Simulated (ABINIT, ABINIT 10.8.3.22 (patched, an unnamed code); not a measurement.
**KI (Fm-3m): G0W0 with ABINIT, start to end**

Aim: the G0W0 gap of KI (Fm-3m) on PBE, step by step.

Main program and level: ABINIT 10.8.3.22 (patched build); PBE and many-body steps on it, plane waves.

Report form: the programs' logs are mostly left out.

### 1. The starting structure

It takes space group Fm-3m (No. 225, cubic). Conventional cell: a = 7.066 Å, b = 7.066 Å, c = 7.066 Å, α = 90.00°, β = 90.00°, γ = 90.00°. K has 6 I at 3.53 Å nearest. I has 6 K at 3.53 Å nearest. Farther neighbours and most contacts between anions are not listed.

The cell and positions come from the Crystallography Open Database and are kept as given unless a step says otherwise. Spin-orbit coupling is left out unless a step names it.

### 2. Ground state

This step: ABINIT 10.8.3.22 (patched build); DFT, PBE, plane waves, norm-conserving pseudopotentials.

The ground-state density comes first.

run.abi

```
acell 3*1.0 Angstrom
rprim 
  0.000000000000 3.532775000000 3.532775000000
  3.532775000000 0.000000000000 3.532775000000
  3.532775000000 3.532775000000 -0.000000000000
ntypat 2
znucl 19 53
natom 2
typat 1 2
xred 
  0.000000000000 0.000000000000 0.000000000000
  0.500000000000 0.500000000000 0.500000000000
pp_dirpath "pseudos"
pseudos "K.upf, I.upf"
ecut 33
ngkpt 6 6 6
nshiftk 1
shiftk 0 0 0
kptopt 1
chksymbreak 0
nband 13
occopt 1
tolvrs 1e-10
nstep 60
prtwf 0
optforces 0
optstress 0
indata_prefix "in"
outdata_prefix "out"
tmpdata_prefix "tmp"
```

Started as:

```sh
$ abinit run.abi > log
```

Elapsed: 31 s, on 1 MPI rank of Arm Neoverse V2, shared host; peak memory 0.1 GiB.

This step gave:

| Quantity | Value |
| --- | --- |
| total energy | -1172.8795 eV |
| gap | 3.962 eV |
| k of the valence top | 0, 0, 0 |
| k of the conduction bottom | 0, 0, 0 |
| least direct gap | 3.962 eV |

The gap is direct, at Γ.

### 3. Bands along the symmetry lines

The cheap functional maps the bands first; the places of the edges decide which points the dearer methods must see.

run.abi

```
acell 3*1.0 Angstrom
rprim 
  0.000000000000 3.532775000000 3.532775000000
  3.532775000000 0.000000000000 3.532775000000
  3.532775000000 3.532775000000 -0.000000000000
ntypat 2
znucl 19 53
natom 2
typat 1 2
xred 
  0.000000000000 0.000000000000 0.000000000000
  0.500000000000 0.500000000000 0.500000000000
pp_dirpath "pseudos"
pseudos "K.upf, I.upf"
ecut 33
iscf -2
irdden 1
kptopt 0
nkpt 50
kpt 
  0.00000000 0.00000000 0.00000000
  0.06250000 0.00000000 0.06250000
  0.12500000 0.00000000 0.12500000
  0.18750000 0.00000000 0.18750000
  0.25000000 0.00000000 0.25000000
  0.31250000 0.00000000 0.31250000
  0.37500000 0.00000000 0.37500000
  0.43750000 0.00000000 0.43750000
  0.50000000 0.00000000 0.50000000
  0.51562500 0.03125000 0.51562500
  0.53125000 0.06250000 0.53125000
  0.54687500 0.09375000 0.54687500
  0.56250000 0.12500000 0.56250000
  0.57812500 0.15625000 0.57812500
  0.59375000 0.18750000 0.59375000
  0.60937500 0.21875000 0.60937500
  0.62500000 0.25000000 0.62500000
  0.37500000 0.37500000 0.75000000
  0.32812500 0.32812500 0.65625000
  0.28125000 0.28125000 0.56250000
  0.23437500 0.23437500 0.46875000
  0.18750000 0.18750000 0.37500000
  0.14062500 0.14062500 0.28125000
  0.09375000 0.09375000 0.18750000
  0.04687500 0.04687500 0.09375000
  0.00000000 0.00000000 0.00000000
  0.06250000 0.06250000 0.06250000
  0.12500000 0.12500000 0.12500000
  0.18750000 0.18750000 0.18750000
  0.25000000 0.25000000 0.25000000
  0.31250000 0.31250000 0.31250000
  0.37500000 0.37500000 0.37500000
  0.43750000 0.43750000 0.43750000
  0.50000000 0.50000000 0.50000000
  0.50000000 0.46875000 0.53125000
  0.50000000 0.43750000 0.56250000
  0.50000000 0.40625000 0.59375000
  0.50000000 0.37500000 0.62500000
  0.50000000 0.34375000 0.65625000
  0.50000000 0.31250000 0.68750000
  0.50000000 0.28125000 0.71875000
  0.50000000 0.25000000 0.75000000
  0.50000000 0.21875000 0.71875000
  0.50000000 0.18750000 0.68750000
  0.50000000 0.15625000 0.65625000
  0.50000000 0.12500000 0.62500000
  0.50000000 0.09375000 0.59375000
  0.50000000 0.06250000 0.56250000
  0.50000000 0.03125000 0.53125000
  0.50000000 0.00000000 0.50000000
istwfk *1
nband 15
nbdbuf 2
tolwfr 1e-08
nstep 40
prtwf 0
prtvol 0
indata_prefix "in"
outdata_prefix "out"
tmpdata_prefix "tmp"
```

Started as:

```sh
$ abinit run.abi > log
```

It took 70 s on 1 MPI rank; peak memory 0.13 GiB.

This step gave:

```yaml
gap: 3.962 eV
k_of_the_valence_top: 0, 0, 0
k_of_the_conduction_bottom: 0, 0, 0
least_direct_gap: 3.962 eV
```

The gap is 3.962 eV, as in the run before at this level.

Electronic bands along the path, in eV, zero at the top of the highest filled band; v1 is the highest filled band, c1 the lowest empty one:

```
    point      v4     v3     v2     v1    c1    c2    c3    c4
        Γ  -10.50   0.00   0.00   0.00  3.96  6.51  6.51  6.51
  halfway  -10.37  -0.78  -0.21  -0.21  5.29  5.53  7.61  7.90
        X  -10.36  -1.00  -0.37  -0.37  4.94  5.77  8.10  8.70
  halfway  -10.34  -0.96  -0.49  -0.37  5.14  6.01  8.21  8.34
        U  -10.31  -0.85  -0.75  -0.38  5.62  6.64  7.63  8.28
jump to K  -10.31  -0.85  -0.75  -0.38  5.62  6.64  7.63  8.28
  halfway  -10.33  -0.87  -0.30  -0.24  5.54  6.29  7.21  7.41
        Γ  -10.50   0.00   0.00   0.00  3.96  6.51  6.51  6.51
  halfway  -10.36  -0.76  -0.18  -0.18  5.06  6.58  7.12  7.12
        L  -10.23  -1.32  -0.34  -0.34  5.52  7.72  8.16  8.16
  halfway  -10.26  -1.10  -0.54  -0.39  6.04  6.86  7.39  8.28
        W  -10.30  -0.73  -0.73  -0.60  6.47  6.47  6.64  8.19
  halfway  -10.33  -0.92  -0.49  -0.48  5.36  6.17  7.89  8.32
        X  -10.36  -1.00  -0.37  -0.37  4.94  5.77  8.10  8.70
```

### 4. Empty states on the mesh, 2×2×2 mesh, 55 bands

The sums over transitions need many empty states on a uniform mesh; this step solves for them.

run.abi

```
acell 3*1.0 Angstrom
rprim 
  0.000000000000 3.532775000000 3.532775000000
  3.532775000000 0.000000000000 3.532775000000
  3.532775000000 3.532775000000 -0.000000000000
ntypat 2
znucl 19 53
natom 2
typat 1 2
xred 
  0.000000000000 0.000000000000 0.000000000000
  0.500000000000 0.500000000000 0.500000000000
pp_dirpath "pseudos"
pseudos "K.upf, I.upf"
ecut 33
ngkpt 2 2 2
nshiftk 1
shiftk 0 0 0
kptopt 1
chksymbreak 0
iscf -2
irdden 1
istwfk *1
nband 55
nbdbuf 4
tolwfr 1e-09
nstep 60
prtvol 0
indata_prefix "in"
outdata_prefix "out"
tmpdata_prefix "tmp"
```

Started as:

```sh
$ abinit run.abi > log
```

It took 20 s on 1 MPI rank; peak memory 0.08 GiB.

This step gave:

```
gap                                                           : 3.962 eV
k of the valence top                                          : 0, 0, 0
k of the conduction bottom                                    : 0, 0, 0
least direct gap                                              : 3.962 eV
k points computed                                             : 3
lowest point of the top converged band, above the valence top : 31.84 eV
```

On this mesh the gap is 3.962 eV.

### 5. Screening, 2×2×2 mesh, 51 bands, screening to 98 eV

The RPA dielectric matrix is built and inverted for each q.

This step: RPA screening on PBE, plane waves, norm-conserving pseudopotentials.

run.abi, as its differences from that of step 4:

```diff
@@ -20,10 +20,11 @@
 chksymbreak 0
-iscf -2
-irdden 1
 istwfk *1
-nband 55
-nbdbuf 4
-tolwfr 1e-09
-nstep 60
-prtvol 0
+occopt 1
+irdwfk 1
+optdriver 3
+nband 51
+ecuteps 3.6
+inclvkb 2
+awtr 1
+symchi 1
 indata_prefix "in"
```

Started as:

```sh
$ abinit run.abi > log
```

It took 5.3 s on 1 MPI rank; peak memory 0.21 GiB.

This step gave:

* ε∞ with local fields, on this mesh, along the program's q direction: 3.198
* the same without local fields: 3.904
* plasma frequency: 15.82 eV
* plane waves in the screening matrix: 181

Local fields lower ε∞ by 18 %. On a Γ-centred mesh this coarse the value itself is usually too large, while a short band sum pulls it down.

### 6. Self-energy, 2×2×2 mesh, 51 bands, screening to 98 eV

The self-energy is evaluated for the states that the input lists, and the levels follow from it, in one-shot runs by the linearised quasiparticle equation.

This step: G0W0 on PBE, plane waves, norm-conserving pseudopotentials.

run.abi, as its differences from that of step 5:

```diff
@@ -23,8 +23,15 @@
 irdwfk 1
-optdriver 3
+optdriver 4
 nband 51
+gwcalctyp 0
+ecutsigx 33
+symsigma 1
+nkptgw 1
+kptgw 
+  0.0000000000 0.0000000000 0.0000000000
+bdgw 
+  6 12
 ecuteps 3.6
-inclvkb 2
-awtr 1
-symchi 1
+irdscr 1
+ppmodel 1
 indata_prefix "in"
```

Started as:

```sh
$ abinit run.abi > log
```

It took 4 s on 1 MPI rank; peak memory 0.22 GiB.

This step gave:

```yaml
g0w0_gap_on_the_points_computed: 5.588 eV
starting_gap_on_the_mesh: 3.962 eV
k_of_the_valence_top: 0, 0, 0
k_of_the_conduction_bottom: 0, 0, 0
z_at_the_valence_top: 0.818
z_at_the_conduction_bottom: 0.852
least_direct_g0w0_gap_on_the_computed_points: 5.588 eV
```

The gap on the mesh goes from 3.96 eV to 5.59 eV, a correction of +1.63 eV.

Limits: finite bands, cutoff and mesh; no spin-orbit coupling; coarse k mesh. v1 is the top filled band, c1 the lowest empty one. Levels before and after the correction, in eV, zero at the valence-band top of each column:

```
           conduction bottom  valence top
Kohn-Sham               3.96         0.00
     G0W0               5.59         0.00
```

```
             level  energy (eV)
Kohn-Sham  Γ v3-v1        0.000
Kohn-Sham     Γ c1        3.962
Kohn-Sham  Γ c2-c4        6.505
     G0W0  Γ v3-v1        0.000
     G0W0     Γ c1        5.588
     G0W0  Γ c2-c4        8.705
```

### 7. Where the time went

Times are wall times on 1 MPI rank of Arm Neoverse V2, shared host, good to a factor of about two.

```
                          step   time  share  memory (GiB)
                  ground state   31 s   24 %           0.1
bands along the symmetry lines   70 s   54 %          0.13
      empty states on the mesh   20 s   15 %          0.08
                     screening  5.3 s    4 %          0.21
                   self-energy    4 s    3 %          0.22
```

### 8. What came out

```json
{
  "PBE gap": "3.96 eV, direct",
  "G0W0 gap on the mesh": "5.59 eV",
  "GW settings": "2×2×2 mesh, 51 bands, screening to 98 eV, Godby-Needs plasmon pole",
  "known limits": "not at the basis limit; no spin-orbit coupling; coarse k mesh"
}
```

**Reading.** G0W0 moves the gap on the mesh from 3.96 eV to 5.59 eV (+1.63 eV), with Z of 0.82 and 0.85 at the edges. Local fields lower the RPA ε∞ on this mesh from 3.90 to 3.20; a Γ-centred mesh this coarse tends to raise both, most where the direct gap is narrow, while a short band sum lowers them. Only 1 of the mesh's irreducible points was corrected, so a valley elsewhere could overtake. The dearest step here is «bands along the symmetry lines». Bands and cutoff are finite, so the gap is not at the basis limit. The miss can reach some tenths of an eV and take either sign; the mesh is an error of its own. In the G0W0 run levels were corrected at 1 k point alone, so a gap called «on the mesh» is the least over those, and an edge elsewhere would be missed. The 2×2×2 mesh is coarse for this cell, which bears on the long-range parts of exchange and screening. The many-body steps are scalar-relativistic: spin-orbit coupling is not in them.

[Paths, hosts, dates, memory and timing lines, banners, echoed tables and standing remarks are left out of the program output.]

[Logs are printed without paths, hosts, clocks, repeated set-up lines and the standing remarks that a program may print on its own settings, such as how far it seeks lower states.]

[Runs of the session that timed out or met a known fault of the program may be left out.]

[Hosts, paths, dates, database ids (printed as entryN), source tags and the programs' standing remarks are cut or masked in the printed files.]

[G0W0 gaps are taken among the corrected bands and points alone; a level outside them can change the order at an edge.]

[Where the unnamed code stands beside ABINIT at settings called matched, ABINIT's density can come from a denser mesh and the files from another edition; pairs whose starting gaps differed by over 0.03 eV were left out, so agreement reads better than it is.]
